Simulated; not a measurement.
# NaI (Fm-3m): V_I, q = 0, part 2 of 2

Wanted: the geometry of V_I at charge 0 in NaI (Fm-3m), and the states that it brings. We take a cell of 54 host atoms with 1 I taken out.

Plane-wave PAW DFT, PBEsol; relaxation and single points of a defect supercell.

So far: The structure; Relaxing the atoms, PBEsol.

### Step 3. Levels and charges at this geometry

Level of this step: plane-wave PAW DFT, PBEsol; single point of a neutral defect supercell on the structure relaxed with PBEsol; PAW set soft_1.

Defect states can disperse in a cell of this size, so the energy is taken again at a 2×2×2 shifted mesh, on the relaxed structure. This run also reports how far each state near the gap is spread, and the spin density at the nuclei.

The sampling is now a 2×2×2 shifted mesh.

Input file q0_M1.point/input.yaml:

```yaml
crystal:
  checkpoint: "../q0_M1.relax.run"
  host: checkpoint
basis:
  ecutwfc: 420
  xc_grid: 2
hamiltonian:
  xc: pbesol
  pseudopotentials: { kind: paw, paw: { folder: soft_1 }, xc_functional: pbe }
kpoints:
  mp_grid: { grid: [2, 2, 2], shift: [0.5, 0.5, 0.5] }
magnetization:
  spin_polarized: true
  initial_magnetization: 1
  spin_locking: { lock_magnetization: hard }
scf:
  occupations: { method: fermi_dirac, width: 0.01 }
  max_iter: 60
output:
  forces: true
  eigenvalues: true
  charged_corrections:
    epsilon: 3.48
    static_epsilon: 7.34
    defect_position: [0.5, 0.5, 0.5]
  eigenstates: { localisation: true }
  populations: true
  efg: {}
checkpoint:
  read: "../q0_M1.relax.run"
  write: "../q0_M1.point.run"
  compress: false
  write_wavefunctions: false
  write_every: 100000
```

Command:

```console
dft run input.yaml --threads 4 --pin off --max-ram 15073MiB --backend cpu --events-out ev --progress --plain --runs-dir out
```

Numbers of over 12 decimals in the logs are rounded to 6 here.

Output:

```text
[...]
crystal.checkpoint: the structure is that of <dir>, a `relax` run, at its step 3: its result, under pbesol at a charge of 0 e; 53 atoms read, 0 with a starting moment; crystal.structure_sha256 for this input is
I: output.efg is read without spin–orbit coupling, which moves field gradients at and beside such atoms by some per cent and up to a factor of two; PAW files take it under magnetization.noncollinear and magnetization.spin_orbit
[...]
Crystal: 53 atoms, lattice volume = 1771.634 Å³
Basis set: ecut = 420 eV, 34621 PW (Γ), exchange–correlation on 192×192×192 points (8 copies of the dense FFT grid, shifted against one another)
Bands: 412, of which v1, the nominal top of the filled ones, is band 343 counted from 1 (342 counted from 0)
Symmetry: 1 space group operations
[...]
k-points: 4 of 8 (time reversal used)
[...]
Stability of the state it starts from, as read at its close in the collinear treatment: not read negative (Ritz values of 1 − χ₀K, real part plus size of imaginary part, from 0.98 to 1.3, by its mixing steps under no symmetry); [...]
Starting moments: Σ|m| = 1 μB on 53 of 53 sites; this step starts from the density that it was given
[...]
iter 1 solved again at ethr=2.04e-6 eV; its pass at ethr=3.10e-3 eV (dr2=1.40e-2 eV) is discarded
[...]
SCF iter   9: F=-233155.334609 eV  HF=-233155.334609 eV  |F-HF|=1.16e-10  |Δ(HF+E_count)|=   3.99e-9  Δρ=3.60e-8 (↑3.04e-8 ↓3.60e-8)  dr2=1.12e-10  dr2_m=1.88e-12  M=1.000 μB ∫|m|=1.015 μB  ethr=1.00e-12  ⟨swp⟩=1.0  Hψ=6890  notcnv=0
SCF 1 converged in 9 iterations: F = -233155.334609 eV  dr2 = 1.12e-10
[...]
SCF converged after 9 iterations
[...]
an eigenvalue changed by more than its tolerance at an iteration that met the thresholds in force, so the SCF went on 2 times: the last check was not made
the last check of whether an eigenvalue changes by more than its tolerance under the output density was not made (no_room)
Magnetization: 1.0000 μB (343.0000 up, 342.0000 down)
Absolute magnetization: 1.0137 μB (∫|ρ↑−ρ↓|, with the PAW one-centre terms)
[...]
Per-site moments (μB) at R_I (Å): [(0.000242253, 1.322835), (0.000519096, 1.319245), (0.00147548, 1.319395), [... 50 left out ...]
Free energy (F): -233155.334609 eV
[...]
Internal energy: -233155.334609 eV  (E = F + TS)
E sigma→0 (E₀):  -233155.334609 eV
Fermi energy:    6.362019 (↑ 6.636708, ↓ 4.776798) eV
[...]
--- Forces (eV/Å), atoms counted from 1 ---
  atom   1  Na     0.00076486    -0.00245563     0.00057592
  atom   2  I      0.00308798    -0.00031260    -0.00045320
  [... 13 atoms left out ...]
  atom  16  I      0.01142123    -0.00927695    -0.00046728
  [... 9 atoms left out ...]
  atom  26  I     -0.00967182    -0.00746258    -0.00229409
  [... 1 atom left out ...]
  atom  28  Na    -0.00142591    -0.00073691     0.03572837
  [... 2 atoms left out ...]
  atom  31  I      0.00044705    -0.01101931     0.01146611
  atom  32  Na    -0.00280753     0.03480567    -0.00551151
  [... 1 atom left out ...]
  atom  34  Na    -0.03407552     0.00295087     0.00293140
  [... 8 atoms left out ...]
  atom  43  I     -0.01175137    -0.00072932     0.01027013
  atom  44  Na     0.03521433    -0.00360858    -0.00382506
  [... 1 atom left out ...]
  atom  46  Na     0.00296787    -0.03593094     0.00136507
  [... 3 atoms left out ...]
  atom  50  Na     0.00381828     0.00143565    -0.03194323
  [... 3 atoms left out ...]
  max |Σ_I F_I| component: 1.39e-7 eV/Å
--- PAW observables at the nuclei: V_zz in 10²¹ V/m², potentials from the cell's mean, atoms counted from 1 ---
  [... 30 lines on atoms farther from the defect left out ...]
  atom  16  I  V_zz =    +1.672319   η = 0.1862   by run symmetry: allowed
            electrostatic potential = -8885.474586 V   contact ρ = 1713236.635944 e/Å³   contact ρ_s (e/Å³): all electrons +0.816973, valence +0.814957
  [... 18 lines on atoms farther from the defect left out ...]
  atom  26  I  V_zz =    +1.722800   η = 0.1687   by run symmetry: allowed
[...]
atom  28  Na V_zz =    +0.271084   η = 0.0231   by run symmetry: allowed
[...]
atom  31  I  V_zz =    +1.723408   η = 0.2140   by run symmetry: allowed
[...]
atom  32  Na V_zz =    +0.269381   η = 0.0201   by run symmetry: allowed
[...]
atom  34  Na V_zz =    +0.266450   η = 0.0348   by run symmetry: allowed
[...]
atom  43  I  V_zz =    +1.737924   η = 0.2113   by run symmetry: allowed
[...]
atom  44  Na V_zz =    +0.268779   η = 0.0159   by run symmetry: allowed
[...]
atom  46  Na V_zz =    +0.271328   η = 0.0188   by run symmetry: allowed
[...]
atom  50  Na V_zz =    +0.265988   η = 0.0059   by run symmetry: allowed
[...]
--- Band table (eV; the first three rows and the last of 8) ---
[...]
[... further k-points left out ...]
--- Löwdin populations: 53 sites ---
  site symbol       q [e]    m [muB]
     0     Na      8.3880     0.0001
     1      I     17.5682     0.0005
  [... 13 atoms left out ...]
    15      I     17.5696     0.0106
  [... 9 atoms left out ...]
    25      I     17.5695     0.0103
  [... 1 atom left out ...]
    27     Na      8.4450     0.0991
  [... 2 atoms left out ...]
    30      I     17.5697     0.0107
    31     Na      8.4457     0.1001
  [... 1 atom left out ...]
    33     Na      8.4461     0.1007
  [... 8 atoms left out ...]
    42      I     17.5696     0.0106
    43     Na      8.4453     0.0996
  [... 1 atom left out ...]
    45     Na      8.4449     0.0989
  [... 3 atoms left out ...]
    49     Na      8.4470     0.1020
  [... 3 atoms left out ...]
  spilling = 0.001956 (of n_electrons = 685.000000)
```

It took 12 min on 4 threads of Arm Neoverse V1, shared host; peak memory 12 GiB; 42 min of CPU time.

In the SCF lines HF is the Harris–Foulkes energy and dr2 the Hartree energy of the density residual, in eV; the loop may stop once dr2 is under the threshold and the program's other checks hold. Hψ counts applications of the Hamiltonian.

Under PBEsol at a 2×2×2 shifted mesh the largest force component on this structure is 0.04 eV/Å.

From eigenstates.tsv, first k-point; energies on the run's zero. The participation number counts the atoms that a state is spread over, of 53; bands count from 0.

| spin | band | energy (eV) | occupation | participation | largest share on | share |
| --- | --- | --- | --- | --- | --- | --- |
| down | 336 | 2.776 | 1.00 | 25.5 | I49 | 0.06 |
| down | 337 | 2.787 | 1.00 | 27.6 | I12 | 0.05 |
| down | 338 | 2.852 | 1.00 | 28.6 | I14 | 0.05 |
| down | 339 | 2.852 | 1.00 | 28.4 | I37 | 0.05 |
| down | 340 | 2.984 | 1.00 | 27.5 | I41 | 0.05 |
| down | 341 | 2.985 | 1.00 | 27.4 | I49 | 0.05 |
| down | 342 | 6.562 | 0.00 | 23.6 | Na50 | 0.08 |
| down | 343 | 7.329 | 0.00 | 37.5 | Na50 | 0.05 |
| down | 344 | 7.807 | 0.00 | 42.0 | Na28 | 0.04 |
| down | 345 | 7.988 | 0.00 | 39.2 | Na27 | 0.05 |
| down | 346 | 7.994 | 0.00 | 36.6 | Na9 | 0.06 |
| up | 337 | 2.784 | 1.00 | 27.5 | I12 | 0.05 |
| up | 338 | 2.849 | 1.00 | 28.5 | I14 | 0.05 |
| up | 339 | 2.850 | 1.00 | 28.3 | I37 | 0.05 |
| up | 340 | 2.982 | 1.00 | 27.3 | I41 | 0.05 |
| up | 341 | 2.983 | 1.00 | 27.2 | I49 | 0.05 |
| up | 342 | 5.973 | 1.00 | 11.8 | Na50 | 0.12 |
| up | 343 | 7.111 | 0.00 | 49.6 | Na50 | 0.03 |
| up | 344 | 7.689 | 0.00 | 31.7 | Na28 | 0.06 |
| up | 345 | 7.921 | 0.00 | 25.5 | Na44 | 0.10 |
| up | 346 | 7.922 | 0.00 | 25.5 | Na50 | 0.09 |
| up | 347 | 7.981 | 0.00 | 38.6 | Na52 | 0.06 |

Under PBEsol at the first k-point of a 2×2×2 shifted mesh, the highest filled state is spin up, spread over 12 of 53 atoms, and the lowest empty one, 0.59 eV above it, is spin down, spread over 24 of 53 atoms.

Löwdin populations of the atoms near the centre, and their excess over far atoms of the same element, which can also hold differences between inequivalent host sites (the log counts sites from 0):

| atom | distance from the centre (Å) | electrons | excess |
| --- | --- | --- | --- |
| Na50 | 3.15 | 8.447 | 0.058 |
| Na32 | 3.16 | 8.446 | 0.057 |
| Na34 | 3.16 | 8.446 | 0.058 |
| Na44 | 3.16 | 8.445 | 0.057 |
| Na28 | 3.17 | 8.445 | 0.056 |
| Na46 | 3.17 | 8.445 | 0.056 |
| I26 | 4.51 | 17.570 | -0.001 |
| I43 | 4.51 | 17.570 | 0.000 |

The atoms' spheres hold 0.23 of the 1 μB, none over 0.03 μB.

Contact couplings A = (2/3) μ0 ge μB gN μN ρs / (2S h), for each element's most abundant magnetic isotope:

| atom | isotope | distance from the centre (Å) | contact spin density (e/Å³) | A (MHz) |
| --- | --- | --- | --- | --- |
| I33 | 127I | 4.52 | 0.861 | 114.9 |
| I45 | 127I | 4.51 | 0.861 | 114.8 |
| I26 | 127I | 4.51 | 0.857 | 114.3 |
| I29 | 127I | 4.52 | 0.853 | 113.8 |
| I10 | 127I | 4.52 | 0.852 | 113.7 |
| I22 | 127I | 4.52 | 0.849 | 113.3 |
| I31 | 127I | 4.51 | 0.817 | 109.1 |
| I43 | 127I | 4.51 | 0.817 | 109.1 |
| I16 | 127I | 4.51 | 0.817 | 109.0 |
| I12 | 127I | 4.51 | 0.813 | 108.5 |

From the caveats of place-levels on the PBEsol run of this state at a 2×2×2 shifted mesh, each cut to its opening words:

- charge 0 (1 μB): its alignment with the host at atomic sites is doubtful: the cell is too small to show whether the defect's potential has decayed: take a larger one

### Step 4. Summary of results

| Item | Value |
| --- | --- |
| charge | 0 |
| total moment | 1.00 μB, locked in the input |
| energy gained in the first finished relaxation of this state as set up | 0.10 eV, from the randomly displaced start |
| largest displacement from the ideal sites | 0.05 Å |
| atoms nearest to the centre | Na 3.15, Na 3.16, Na 3.16, Na 3.16, Na 3.17, Na 3.17 Å |
| highest filled state at the first k-point | spin up, spread over 12 of 53 atoms |
| lowest empty state at the first k-point | 0.59 eV above it, spin down, spread over 24 of 53 atoms |
| largest contact hyperfine coupling | 115 MHz (127I, I33) |

At charge 0 the cell relaxes by 0.10 eV from its start (a figure that depends in part on that start) in its first finished relaxation; after the last one (PBEsol) atoms stand up to 0.05 Å from the ideal sites; at the first k-point the highest filled state is spread over 12 of 53 atoms and the lowest empty one lies 0.59 eV above it. place-levels (PBEsol) holds charge 0 at 1 μB, and puts (+1/0) at 3.12 eV and (0/−1) at 3.51 eV above the valence top, with a gap of 3.59 eV. The energy fell by 0.097 eV from the randomly displaced start; against the sites as typed, Na50 ends farthest off, by 0.05 Å, once the mean shift is taken out. What this leaves open: PBEsol makes the gap too small and tends to spread out bound carriers; spin–orbit coupling, which can matter with heavy atoms, is left out.

[Logs are printed without paths, hosts, clocks, repeated set-up lines and the standing remarks that a program may print on its own settings, such as how far it seeks lower states.]

[Hosts, paths, dates, database ids (printed as entryN), source tags and the programs' standing remarks are cut or masked in the printed files.]

[A defect's name tells the site on which it was built; relaxed atoms can leave that site.]

[For some hosts the program warned that the k-mesh of the response run may be too coarse for force constants and the static dielectric constant; such warnings are not shown here.]
